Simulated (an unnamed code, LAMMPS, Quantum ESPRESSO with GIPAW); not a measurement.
# Melt-quench, DFT and GIPAW on a model phosphate glass, part 3 of 3

LAMMPS, the unnamed code and Quantum ESPRESSO with GIPAW; PBE.

So far. Step 3 (Field gradients): Valence density in the bc plane at fractional x = 0.458, with atoms of P and Ca and O within 0.2 Å of it. It is the smooth field of the valence electrons, not physical close to the nuclei.

### Step 5. Magnetic response

Level of this step: DFT, PBE, plane-wave PAW (pslibrary 1.0.0 recipes), scalar-relativistic, GIPAW shieldings (Quantum ESPRESSO with GIPAW).

A weak, long-wave magnetic field induces currents, and the field that they make at each nucleus is its shielding.

The input, nmr.in:

```
&inputgipaw
  job = 'nmr'
  prefix = 'x'
  tmp_dir = './tmp/'
  restart_mode = 'from_scratch'
  verbosity = 'low'
  q_gipaw = 0.01
  spline_ps = .true.
  conv_threshold = 1.0d-12
  use_nmr_macroscopic_shape = .false.
  pawproj(1) = .true.
  pawproj(2) = .true.
  pawproj(3) = .true.
/
```

Run with:

```console
$ mpirun -np 4 gipaw.x -in nmr.in > nmr.out
```

The program printed:

```text
[banner, memory and clock lines left out]
[a note of our patched build left out]

     Parallelizing q-star over 1 images

     IMPORTANT: XC functional enforced from input :
     Exchange-correlation= PBE
                           (   1   4   3   4   0   0   0)
     Any further DFT definition will be discarded
     Please, verify this is what you really want

     Check: negative core charge=   -0.000004
[...]
projs nearly linearly dependent: l=0  n1,n2= 1, 2  s=  0.99170024
[...]
alpha_pv=     76.2002 eV

     spline_ps is .false., expect some extrapolation errors

     q-space interpolation up to    60.00 Rydberg

     GIPAW job: nmr
     NMR macroscopic correction: no
[...]
Computing the magnetic susceptibility     isolve=0    ethr=  0.1000E-11
     Starting from scratch
     k-point #    1 of     4      pool #  1
[...]
End of magnetic susceptibility calculation

     f-sum rule (1st term):
          -162.2806          0.0072          0.0101
             0.0087       -162.2612         -0.0055
             0.0124         -0.0046       -162.2639

     f-sum rule (2nd term):
            -4.2195         -0.0049         -0.0062
            -0.0043         -4.2315         -0.0038
            -0.0062         -0.0039         -4.2203

     f-sum rule (should be  -166.5669):
          -166.5001          0.0023          0.0039
             0.0044       -166.4927         -0.0093
             0.0061         -0.0085       -166.4842

[... susceptibilities left out ...]
     Contributions to the NMR chemical shifts: -------------------------------

     Macroscopic shape contribution in ppm:                    0.00
             0.0000          0.0000          0.0000
             0.0000          0.0000          0.0000
             0.0000          0.0000          0.0000

     Core contribution in ppm:

     Atom  1  P   pos: (  0.508248  0.673512  0.375824)  core sigma:         908.79
     Atom  2  P   pos: (  0.926663  0.643041  0.382056)  core sigma:         908.79
     Atom  3  P   pos: (  0.067020  0.291254  0.879407)  core sigma:         908.79
     Atom  4  P   pos: (  0.993088  0.743349 -0.005297)  core sigma:         908.79
     Atom  5  P   pos: (  0.468790  0.249673  0.835324)  core sigma:         908.79
     Atom  6  P   pos: (  0.958875  0.248796  0.341764)  core sigma:         908.79
     Atom  7  Ca  pos: (  0.478536  0.191243  0.324638)  core sigma:        1265.05
     Atom  8  Ca  pos: (  0.546035  0.736837  0.883097)  core sigma:        1265.05
     Atom  9  Ca  pos: (  0.214119  0.923566  0.564413)  core sigma:        1265.05
     Atom 10  O   pos: (  0.850381  0.793814  0.941221)  core sigma:         271.07
     Atom 11  O   pos: (  0.198480  0.764215  0.851802)  core sigma:         271.07
     Atom 12  O   pos: (  0.974317  0.766937  0.529970)  core sigma:         271.07
     Atom 13  O   pos: (  0.417835  0.178598  0.648339)  core sigma:         271.07
     Atom 14  O   pos: (  0.726678  0.633960  0.326496)  core sigma:         271.07
[...]
Atom 27  O   pos: (  0.491995  0.142873  0.004321)  core sigma:         271.07

     Bare contribution in ppm:

     Atom  1  P   pos: (  0.508248  0.673512  0.375824)  bare sigma:         -38.97
[...]
Atom  2  P   pos: (  0.926663  0.643041  0.382056)  bare sigma:         -38.02
[...]
Atom  3  P   pos: (  0.067020  0.291254  0.879407)  bare sigma:         -38.74
[...]
Atom  4  P   pos: (  0.993088  0.743349 -0.005297)  bare sigma:         -38.00
[...]
Atom  5  P   pos: (  0.468790  0.249673  0.835324)  bare sigma:         -38.80
[...]
Atom  6  P   pos: (  0.958875  0.248796  0.341764)  bare sigma:         -37.69
[...]
Atom  7  Ca  pos: (  0.478536  0.191243  0.324638)  bare sigma:         107.48
[...]
Atom  3  P   pos: (  0.067020  0.291254  0.879407)  Total sigma:         325.58
[...]
P       3    anisotropy:    196.15    eta:    0.0508
[...]
Atom  4  P   pos: (  0.993088  0.743349 -0.005297)  Total sigma:         310.78
[...]
P       4    anisotropy:    273.23    eta:    0.3182
[...]
Atom  5  P   pos: (  0.468790  0.249673  0.835324)  Total sigma:         288.25
[...]
P       5    anisotropy:   -179.15    eta:    0.6247
[...]
Atom  6  P   pos: (  0.958875  0.248796  0.341764)  Total sigma:         313.70
[...]
P       6    anisotropy:    281.69    eta:    0.2775
[...]
Atom  7  Ca  pos: (  0.478536  0.191243  0.324638)  Total sigma:        1130.45
[...]
Ca      7    anisotropy:     29.68    eta:    0.5596
[...]
Atom  8  Ca  pos: (  0.546035  0.736837  0.883097)  Total sigma:        1142.39
[...]
Ca      8    anisotropy:     42.12    eta:    0.5018
[...]
Atom  9  Ca  pos: (  0.214119  0.923566  0.564413)  Total sigma:        1091.93
[...]
Ca      9    anisotropy:    -58.21    eta:    0.8742
[...]
Atom 10  O   pos: (  0.850381  0.793814  0.941221)  Total sigma:         130.10
[...]
O      10    anisotropy:    103.59    eta:    0.2117
[...]
Atom 11  O   pos: (  0.198480  0.764215  0.851802)  Total sigma:         136.99
[...]
O      11    anisotropy:     84.33    eta:    0.4593
[...]
Atom 12  O   pos: (  0.974317  0.766937  0.529970)  Total sigma:         136.76
[...]
O      12    anisotropy:     96.90    eta:    0.1147
[...]
Atom 13  O   pos: (  0.417835  0.178598  0.648339)  Total sigma:         116.54
[...]
O      13    anisotropy:     89.80    eta:    0.6091
[...]
Atom 14  O   pos: (  0.726678  0.633960  0.326496)  Total sigma:         134.51
[...]
O      14    anisotropy:    113.82    eta:    0.0575
[...]
Atom 15  O   pos: (  1.037079  0.687477  0.203507)  Total sigma:         127.10
[...]
O      15    anisotropy:    100.44    eta:    0.1404
[...]
Atom 16  O   pos: (  1.020246  0.179072  0.767533)  Total sigma:         133.26
[...]
O      16    anisotropy:     75.17    eta:    0.4767
[...]
Atom 17  O   pos: (  0.425797  0.493235  0.334398)  Total sigma:         114.81
[...]
O      17    anisotropy:    130.83    eta:    0.3492
[...]
Atom 18  O   pos: (  0.267783  0.311426  0.933451)  Total sigma:         112.32
[...]
O      18    anisotropy:     96.52    eta:    0.0970
[...]
Atom 19  O   pos: (  0.459619  0.827012  0.245403)  Total sigma:         116.02
[...]
O      19    anisotropy:     72.32    eta:    0.4318
[...]
Atom 20  O   pos: (  0.929766  0.306642  0.132421)  Total sigma:         131.02
[...]
O      20    anisotropy:    107.25    eta:    0.1253
[...]
Atom 21  O   pos: (  0.996522  0.502388  0.861094)  Total sigma:         124.47
[...]
O      21    anisotropy:     99.41    eta:    0.0714
[...]
Atom 22  O   pos: (  0.133187  0.132117  0.337485)  Total sigma:         143.59
[...]
O      22    anisotropy:     85.72    eta:    0.1053
[...]
Atom 23  O   pos: (  0.782192  0.172688  0.397378)  Total sigma:         127.49
[...]
O      23    anisotropy:    114.19    eta:    0.1748
[...]
Atom 24  O   pos: (  0.572459  0.423412  0.845178)  Total sigma:         129.76
[...]
O      24    anisotropy:    128.05    eta:    0.3191
[...]
Atom 25  O   pos: (  0.490317  0.739988  0.569660)  Total sigma:         112.84
[...]
O      25    anisotropy:     96.36    eta:    0.5344
[...]
Atom 26  O   pos: (  0.989369  0.446233  0.434280)  Total sigma:         124.53
[...]
O      26    anisotropy:    102.85    eta:    0.0582
[...]
Atom 27  O   pos: (  0.491995  0.142873  0.004321)  Total sigma:         108.87
[...]
O      27    anisotropy:     76.95    eta:    0.3632
[...]
```

This build of gipaw.x prints that it isn't audited and that its numbers are no references by themselves.

The f-sum rule, a check on cutoff and mesh, is missed by at most 0.083 electrons on its diagonal, or 0.003 an atom.

### Step 6. NMR parameters atom by atom

To read the numbers as a spectroscopist would, each atom is sorted by its first and second neighbours.

Reference lines, from the same functional and files: 31P: δ = (280.8 − σ) / 1.327, zero at 85 % H3PO4, fitted to 6 measured sites in AlPO4, BPO4, CaHPO4·2H2O, GaPO4, Li3PO4 and NH4H2PO4, with a scatter of 0.93 ppm (standard error over the points kept). Those crystals were relaxed in atoms and cell by the unnamed code on the PAW set used for this model (soft_1). The σ that goes into the line is σ_iso plus the shape term of a spherical sample, 7.6 ppm here. No line is used for 43Ca: fewer than four measured compounds were at hand. Of the shifts, some of 31P (fitted from -29.55 to 10.8 ppm) lie beyond the fitted range, where the error can exceed the scatter.

The shieldings hold no macroscopic shape term. Neighbours count within bond cut-offs, each next neighbour once, also across a shared edge; Qn counts bridges to any network cation, and angles are those at anions between two network cations; modifiers count anions within a fixed reach (Li 2.6, Na and Ca 3.0, Sr 3.2, Ba 3.4, K 3.45 Å to O), and bonds to H stay out of an anion's mean; (×n) marks like atoms. Qn is a tetrahedron with n bridging anions; a number in brackets is a coordination number. C_Q is for 17O and 43Ca.

```
atom      surroundings    further  mean bond (Å)  bridge angle (°)  σ_iso (ppm)  span (ppm)  δ_iso (ppm)  C_Q (MHz)   η_Q
  P1                Q1   next 1 P          1.566               149        292.5       202.2        -14.6          -     -
  P2                Q3   next 3 P          1.550               140        333.2       193.3        -45.2          -     -
  P3                Q3   next 3 P          1.550               137        325.6       199.5        -39.5          -     -
  P4                Q2   next 2 P          1.566               135        310.8       302.2        -28.4          -     -
  P5                Q1   next 1 P          1.575               134        288.3       216.5        -11.4          -     -
  P6                Q2   next 2 P          1.565               138        313.7       307.7        -30.6          -     -
 Ca7             Ca[6]          -          2.433                 -         1130          35            -       1.87  0.89
 Ca8             Ca[6]          -          2.435                 -         1142          49            -       2.50  0.34
 Ca9             Ca[6]          -          2.375                 -         1092          75            -      -3.31  0.49
 O10  non-bridging P-O  near 1 Ca          1.486                 -        130.1       110.9            -      -5.53  0.09
 O11  non-bridging P-O  near 2 Ca          1.508                 -        137.0        97.2            -      -5.96  0.15
 O12  non-bridging P-O  near 1 Ca          1.477                 -        136.8       100.6            -      -5.24  0.17
 O13  non-bridging P-O  near 2 Ca          1.534                 -        116.5       108.0            -      -6.14  0.25
 O14    bridging P-O-P          -          1.617               149        134.5       116.0            -      -9.17  0.22
 O15    bridging P-O-P          -          1.617               138        127.1       105.1            -      -9.07  0.27
 O16  non-bridging P-O  near 1 Ca          1.477                 -        133.3        87.1            -      -5.23  0.15
 O17  non-bridging P-O  near 1 Ca          1.505                 -        114.8       146.1            -      -5.63  0.16
 O18    bridging P-O-P          -          1.638               134        112.3        99.6            -      -8.16  0.38
 O19  non-bridging P-O  near 2 Ca          1.540                 -        116.0        82.7            -      -5.45  0.25
 O20    bridging P-O-P          -          1.606               143        131.0       111.7            -      -9.18  0.22
 O21    bridging P-O-P          -          1.609               132        124.5       101.8            -      -8.70  0.44
 O22  non-bridging P-O  near 2 Ca          1.506                 -        143.6        88.7            -      -5.97  0.16
 O23  non-bridging P-O  near 1 Ca          1.488                 -        127.5       120.8            -      -5.63  0.07
 O24  non-bridging P-O  near 1 Ca          1.505                 -        129.8       141.7            -      -5.83  0.17
 O25  non-bridging P-O  near 2 Ca          1.529                 -        112.8       113.5            -      -5.83  0.52
 O26    bridging P-O-P          -          1.610               133        124.5       104.8            -      -8.79  0.40
 O27  non-bridging P-O  near 2 Ca          1.536                 -        108.9        86.3            -      -5.75  0.19
```

Gathered by surroundings (P_Q = |C_Q| (1 + η²/3)^½):

```
nucleus      surroundings  atoms  scale  mean (ppm)     range (ppm)  mean P_Q (MHz)
    31P                Q1      2  δ_iso       -13.0  -14.6 to -11.4               -
    31P                Q2      2  δ_iso       -29.5  -30.6 to -28.4               -
    31P                Q3      2  δ_iso       -42.4  -45.2 to -39.5               -
    17O  non-bridging P-O     12  σ_iso       125.6  108.9 to 143.6            5.73
    17O    bridging P-O-P      6  σ_iso       125.7  112.3 to 134.5            9.01
   43Ca             Ca[6]      3  σ_iso        1122    1092 to 1142            2.70
```

Simulated spectrum: 31P MAS at 10 kHz, 7.05 T (121.6 MHz), lines broadened by 2 ppm; rigid lattice, with dipolar and J couplings left out.

(δ (ppm), intensity): (176, 0.00), (164, 0.00), (152, 0.01), (141, 0.00), (128, 0.00), (117, 0.00), (105, 0.00), (94, 0.00), (82, 0.00), (70, 0.08), (59, 0.00), (52, 0.23), (47, 0.01), (35, 0.02), (24, 0.00), (12, 0.00), (1, 0.00), (-11, 1.00), (-15, 0.98), (-23, 0.01), (-28, 0.85), (-30, 0.81), (-34, 0.03), (-39, 0.95), (-45, 0.98), (-46, 0.78), (-58, 0.00), (-69, 0.00), (-81, 0.00), (-92, 0.04), (-104, 0.00), (-112, 0.14), (-116, 0.00), (-127, 0.08), (-139, 0.00), (-151, 0.00), (-163, 0.00), (-174, 0.00), (-186, 0.00), (-198, 0.00), (-209, 0.02), (-221, 0.00), (-232, 0.00)

Well-separated maxima, weaker and overlapping ones left out (ppm: height): 52: 0.23, 43: 0.12, 37: 0.11, -11: 1.00, -15: 0.98, -28: 0.85, -30: 0.81, -39: 0.95, -45: 0.98, -112: 0.14. Spinning sidebands lie 82 ppm apart.

### Step 7. Result

One setting is changed on the same model to see how far the values hang on it.

Mean and r.m.s. change of σ_iso (ppm) by element against the run above.

```csv
run,P mean,P r.m.s.,O mean,O r.m.s.,Ca mean,Ca r.m.s.
cutoff 45 Ry,+0.0,0.0,-0.2,0.2,-5.3,5.3
```

### Step 8. Beside measured glasses

The compositions differ from the model's, so these are comparisons of like units and no test of the model as a whole.

```
nucleus  unit  quantity  model, mean  atoms            measured                                                 in                                                                                                                                         source
    31P    Q1     δ_iso    -13.0 ppm      2    -8.5 to -8.2 ppm  P2O5-CaO-Na2O glasses (P50Ca40, P45Ca45, P40Ca50)  “Non-linear dissolution mechanisms of sodium calcium phosphate glasses as a function of pH in various aqueous media” (2020; arxiv:2009.05765)
    31P    Q2     δ_iso    -29.5 ppm      2  -25.7 to -23.2 ppm  P2O5-CaO-Na2O glasses (P50Ca40, P45Ca45, P40Ca50)  “Non-linear dissolution mechanisms of sodium calcium phosphate glasses as a function of pH in various aqueous media” (2020; arxiv:2009.05765)
```

### Step 9. What came out

| Quantity | Value |
| --- | --- |
| non-bridging anions per network cation | 2.00 |
| 31P in Q1 | 2 atoms, mean δ_iso -13.0 ppm |
| 31P in Q2 | 2 atoms, mean δ_iso -29.5 ppm |
| 31P in Q3 | 2 atoms, mean δ_iso -42.4 ppm |
| 17O, non-bridging P-O | 12 atoms, mean σ_iso 125.6 ppm, mean P_Q 5.73 MHz |
| 17O, bridging P-O-P | 6 atoms, mean σ_iso 125.7 ppm, mean P_Q 9.01 MHz |
| 43Ca, Ca with 6 neighbours | 3 atoms, mean σ_iso 1122 ppm, mean P_Q 2.70 MHz |

**Reading.** The 27 atoms fall into 6 classes of surroundings; 31P covers δ_iso -45.2 to -11.4 ppm over Q1, Q2 and Q3. The mean 31P shift falls with the number of bridging anions, by 13 to 16 ppm per bridge from Q1 to Q3, the order on which Qn assignments rest, though with so few atoms angles weigh in as well. Non-bridging oxygens have smaller couplings than bridging ones (mean P_Q 5.7 against 9.0 MHz), as their bonds to the modifiers are more ionic. The cell grew by 3.6 % in volume. With cutoff 45 Ry the shieldings of Ca move most, by 5.3 ppm r.m.s. Of the shifts compared, 31P in Q2 lies farthest from the measured value, by 5.0 ppm, and 31P in Q1 nearest, by 4.6 ppm. The shares of structural units belong to this one small cell, cooled at 20 K/ps, and are not those of a real glass; strain and the lack of motion tend to raise C_Q of tetrahedral and modifier sites. In tests on four oxide crystals this set-up gave field gradients 4 to 9 % above those of a second PAW code at oxygen, and 6 % below at Al in corundum. Semilocal functionals place the empty d states of Ca too low, which deshields neighbouring O and F too much. The k mesh (2×2×2, shifted) is coarse and was not converged for this cell.

[Banner, clock, file and message-heading lines were taken out of the pw.x and gipaw.x logs.]

[Logs are printed without paths, hosts, clocks, repeated set-up lines and the standing remarks that a program may print on its own settings, such as how far it seeks lower states.]

[Hosts, paths, dates, database ids (printed as entryN), source tags and the programs' standing remarks are cut or masked in the printed files.]

[Where a shifted k mesh is named, it is that of the shielding runs; field gradients and relaxations by the unnamed code can have run on the unshifted mesh.]

[This study's Quantum ESPRESSO runs used a patched development version (8.0dev).]
